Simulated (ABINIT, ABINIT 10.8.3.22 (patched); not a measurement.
## Quasiparticle gap of MgS (Niningerite) in ABINIT

How does a plane-wave GW calculation on MgS (Niningerite) run from the first input to the gap?

Program: ABINIT 10.8.3.22 (patched build). Level of theory: LDA and many-body steps on it, plane waves. Results are calculated unless marked as measured.

**1. The structure**

It takes space group Fm-3m (No. 225, cubic). Conventional cell: a = 5.203 Å, b = 5.203 Å, c = 5.203 Å, α = 90.00°, β = 90.00°, γ = 90.00°. Nearest to Mg lie 6 S at 2.60 Å. Nearest to S lie 6 Mg at 2.60 Å. Farther neighbours and most contacts between anions are not listed.

The cell and positions come from the Crystallography Open Database and are kept as given unless a step says otherwise.

**2. Ground state**

This step: ABINIT 10.8.3.22 (patched build); DFT, LDA, plane waves, norm-conserving pseudopotentials.

The ground-state density comes first.

run.abi

```
acell 3*1.0 Angstrom
rprim 
  0.000000000000 2.601650000000 2.601650000000
  2.601650000000 0.000000000000 2.601650000000
  2.601650000000 2.601650000000 0.000000000000
ntypat 2
znucl 12 16
natom 2
typat 1 2
xred 
  0.000000000000 0.000000000000 0.000000000000
  0.500000000000 0.500000000000 0.500000000000
pp_dirpath "pseudos"
pseudos "Mg.upf, S.upf"
ecut 38
ngkpt 6 6 6
nshiftk 1
shiftk 0 0 0
kptopt 1
chksymbreak 0
nband 13
occopt 1
tolvrs 1e-10
nstep 60
prtwf 0
optforces 0
optstress 0
indata_prefix "in"
outdata_prefix "out"
tmpdata_prefix "tmp"
```

On the command line:

```
abinit run.abi > log
```

Numbers of over 12 decimals in the logs are rounded to 6 here.

The program printed:

```text
.Version 10.8.3.22 of ABINIT. v10.8.2 released Aug 2026.

 Symmetries : space group Fm -3 m (#225); Bravais cF (face-center cubic)
================================================================================
 Values of the parameters that define the memory need of the present run
     intxc =       0    ionmov =       0      iscf =       7    lmnmax =       6
     lnmax =       6     mgfft =      40  mpssoang =       3    mqgrid =    3001
     natom =       2  nloc_mem =       1    nspden =       1   nspinor =       1
    nsppol =       1      nsym =      48    n1xccc =    2501    ntypat =       2
    occopt =       1   xclevel =       1
-    mband =          13        mffmem =           1         mkmem =          16
       mpw =        2683          nfft =       64000          nkpt =          16
================================================================================
  Rough estimation (10% accuracy) of disk space for files :
================================================================================

--------------------------------------------------------------------------------
------------- Echo of variables that govern the present computation ------------
--------------------------------------------------------------------------------
 -outvars: echo values of preprocessed input variables --------
            acell      1.8897261259E+00  1.8897261259E+00  1.8897261259E+00 Bohr

      chksymbreak           0
             ecut      3.80000000E+01 Hartree
-          fftalg         112

              ixc       -1012
              kpt      0.00000000E+00  0.00000000E+00  0.00000000E+00
                       1.66666667E-01  0.00000000E+00  0.00000000E+00
                       3.33333333E-01  0.00000000E+00  0.00000000E+00
                       5.00000000E-01  0.00000000E+00  0.00000000E+00
                       1.66666667E-01  1.66666667E-01  0.00000000E+00
                       3.33333333E-01  1.66666667E-01  0.00000000E+00
                       5.00000000E-01  1.66666667E-01  0.00000000E+00
                      -3.33333333E-01  1.66666667E-01  0.00000000E+00
                      -1.66666667E-01  1.66666667E-01  0.00000000E+00
   [... 5 further rows ...]
                      -3.33333333E-01  3.33333333E-01  1.66666667E-01
                      -3.33333333E-01  5.00000000E-01  1.66666667E-01
         kptrlatt        6    0    0      0    6    0      0    0    6
          kptrlen      4.17170881E+01
P           mkmem          16
            natom           2
            nband          13
            ngfft          40      40      40
             nkpt          16
            nstep          60
             nsym          48
           ntypat           2
              occ      2.000000  2.000000  2.000000  2.000000  2.000000  2.000000
                       2.000000  2.000000  0.000000  0.000000  0.000000  0.000000
                       0.000000
        optforces           0
        optstress           0
            prtwf           0
            rprim      0.0000000000E+00  2.6016500000E+00  2.6016500000E+00
[...]
spgroup         225

           tolvrs      1.00000000E-10

             xred      0.0000000000E+00  0.0000000000E+00  0.0000000000E+00
[...]
znucl       12.00000   16.00000

================================================================================

 chkinp: Checking input parameters for consistency.

================================================================================
== DATASET  1 ==================================================================
-   mpi_nproc: 1, omp_nthreads: -1 (-1 if OMP is not activated)

--- !DatasetInfo
iteration_state: {dtset: 1, }
dimensions: {natom: 2, nkpt: 16, mband: 13, nsppol: 1, nspinor: 1, nspden: 1, mpw: 2683, }
cutoff_energies: {ecut:  38.0, pawecutdg:  -1.0, }
electrons: {nelect:   1.60000000E+01, charge:   0.00000000E+00, occopt:   1.00000000E+00, tsmear:   1.00000000E-02, }

 Real(R)+Recip(G) space primitive vectors, cartesian coordinates (Bohr,Bohr^-1):
 R(1)=  0.0000000  4.9164060  4.9164060  G(1)= -0.1017003  0.1017003  0.1017003
 R(2)=  4.9164060  0.0000000  4.9164060  G(2)=  0.1017003 -0.1017003  0.1017003
 R(3)=  4.9164060  4.9164060  0.0000000  G(3)=  0.1017003  0.1017003 -0.1017003
 Unit cell volume ucvol=  2.3766937E+02 bohr^3
 Angles (23,13,12)=  6.00000000E+01  6.00000000E+01  6.00000000E+01 degrees

 getcut: wavevector=  0.0000  0.0000  0.0000  ngfft=  40  40  40
         ecut(hartree)=     38.000   => boxcut(ratio)=   2.07320

--- Pseudopotential description ------------------------------------------------
- Mg Generated using ONCVPSP code by D. R. Hamann
- 12.00000  10.00000  180309                  znucl, zion, pspdat
12 -1012 1 -1 1510                            pspcod,pspxc,lmax,lloc,mmax
     nproj     2     2     0
  pspatm : epsatm=    9.23542517
         --- l  ekb(1:nproj) -->
[...]
pspatm: atomic psp has been read  and splines computed

- S Generated using ONCVPSP code by D. R. Hamann
- 16.00000   6.00000  180309                  znucl, zion, pspdat
12 -1012 2 -1 1132                            pspcod,pspxc,lmax,lloc,mmax
     nproj     2     2     2
  pspatm : epsatm=    8.64647033
         --- l  ekb(1:nproj) -->
[...]
2   -2.858321   -0.603195
 pspatm: atomic psp has been read  and splines computed

   2.86110328E+02                                ecore*ucvol(ha*bohr**3)
--------------------------------------------------------------------------------

_setup2: Arith. and geom. avg. npw (full set) are    2660.634    2660.619

================================================================================

--- !BeginCycle
iteration_state: {dtset: 1, }
solver: {iscf: 7, nstep: 60, nline: 4, wfoptalg: 0, }
tolerances: {tolvrs: 1.00E-10, }

     iter   Etot(hartree)      deltaE(h)  residm     vres2
 ETOT  1  -70.407877803226    -7.041E+01 6.091E-02 1.399E+02
 ETOT  2  -70.447058897312    -3.918E-02 2.280E-03 1.082E+01
 ETOT  3  -70.448624993451    -1.566E-03 8.363E-04 2.021E-01
 ETOT  4  -70.448637506290    -1.251E-05 3.323E-04 1.583E-03
 ETOT  5  -70.448637635684    -1.294E-07 5.913E-05 2.239E-04
 ETOT  6  -70.448637692170    -5.649E-08 2.699E-05 3.456E-06
 ETOT  7  -70.448637692528    -3.579E-10 9.982E-06 4.680E-08
 ETOT  8  -70.448637692542    -1.464E-11 3.440E-06 1.342E-10
 ETOT  9  -70.448637692539     3.268E-12 1.729E-06 2.812E-14

 At SCF step    9       vres2   =  2.81E-14 < tolvrs=  1.00E-10 =>converged.

--- !ResultsGS
iteration_state: {dtset: 1, }
comment   : Summary of ground state results
lattice_vectors:
- [  0.0000000,   4.9164060,   4.9164060, ]
- [  4.9164060,   0.0000000,   4.9164060, ]
- [  4.9164060,   4.9164060,   0.0000000, ]
lattice_lengths: [   6.95285,    6.95285,    6.95285, ]
lattice_angles: [ 60.000,  60.000,  60.000, ] # degrees, (23, 13, 12)
lattice_volume:   2.3766937E+02
convergence: {deltae:  3.268E-12, res2:  2.812E-14, residm:  1.729E-06, diffor:  0.000E+00, }
etotal    :  -7.04486377E+01
entropy   :   0.00000000E+00
fermie    :   1.51554438E-01
cartesian_stress_tensor: null
pressure_GPa: null
xred      :
- [  0.0000E+00,   0.0000E+00,   0.0000E+00, Mg]
- [  5.0000E-01,   5.0000E-01,   5.0000E-01,  S]
cartesian_forces: null
force_length_stats: {min: null, max: null, mean: null, }

 Integrated electronic density in atomic spheres:
 ------------------------------------------------
 Atom  Sphere_radius  Integrated_density
    1        2.00000          8.27459750
    2        2.00000          3.94798772
================================================================================

 ----iterations are completed or convergence reached----

 Mean square residual over all n,k,spin=   12.601E-09; max=  17.291E-07
 reduced coordinates (array xred) for    2 atoms
       0.000000000000      0.000000000000      0.000000000000
       0.500000000000      0.500000000000      0.500000000000
 rms dE/dt=  0.0000E+00; max dE/dt=  0.0000E+00; dE/dt below (all hartree)
    1       0.000000000000      0.000000000000      0.000000000000
    2       0.000000000000      0.000000000000      0.000000000000

 cartesian coordinates (angstrom) at end:
    1      0.000000     0.000000     0.000000
    2      2.601650     2.601650     2.601650
 length scales=  1.889726125908  1.889726125908  1.889726125908 bohr
              =  1.000000000000  1.000000000000  1.000000000000 angstroms
 prteigrs : about to open file out_EIG
 Fermi (or HOMO) energy (hartree) =   0.15155   Average Vxc (hartree)=  -0.37593
 Eigenvalues (hartree) for nkpt=  16  k points:
 kpt#   1, nband= 13, wtk=  0.00463, kpt=  0.0000  0.0000  0.0000 (reduced coord)
  -2.57042   -1.37271   -1.37271   -1.37271   -0.31333    0.15155    0.15155    0.15155
   0.27930    0.43940    0.43940    0.43940    0.52736
 prteigrs : prtvol=0 or 1, do not print more k-points.

--- !EnergyTerms
iteration_state     : {dtset: 1, }
comment             : Components of total free energy in Hartree
kinetic             :  3.77241685450106E+01
hartree             :  2.21226616567495E+01
xc                  : -1.09194401206114E+01
Ewald energy        : -3.83567382364803E+01
psp_core            :  1.20381659547425E+00
local_psp           : -6.55916085367051E+01
non_local_psp       : -1.66314975959769E+01
total_energy        : -7.04486376925392E+01
total_energy_eV     : -1.91700509075486E+03
band_energy         : -1.34841735437844E+01

== END DATASET(S) ==============================================================
================================================================================

 -outvars: echo values of variables after computation  --------
           etotal     -7.0448637693E+01
            nband          13
             nkpt          16
          spgroup         225
 [... the other variables as echoed above ...]

 Calculation completed.
```

It took 12 s on 1 MPI rank of Intel Xeon Platinum 8559C (Emerald Rapids), shared host; peak memory 0.07 GiB.

This step gave:

- total energy: -1917.0051 eV
- gap: 2.559 eV
- k of the valence top: 0, 0, 0
- k of the conduction bottom: 0.5, 0.5, 0
- least direct gap: 3.476 eV

The gap is indirect, with the least direct gap 0.92 eV higher.

(Continued in part 2 of 3.)

[Paths, hosts, dates, memory and timing lines, banners, echoed tables and standing remarks are left out of the program output.]

[Logs are printed without paths, hosts, clocks, repeated set-up lines and the standing remarks that a program may print on its own settings, such as how far it seeks lower states.]

[Runs of the session that timed out or met a known fault of the program may be left out.]

[Hosts, paths, dates, database ids (printed as entryN), source tags and the programs' standing remarks are cut or masked in the printed files.]

[G0W0 gaps are taken among the corrected bands and points alone; a level outside them can change the order at an edge.]

[Where the unnamed code stands beside ABINIT at settings called matched, ABINIT's density can come from a denser mesh and the files from another edition; pairs whose starting gaps differed by over 0.03 eV were left out, so agreement reads better than it is.]
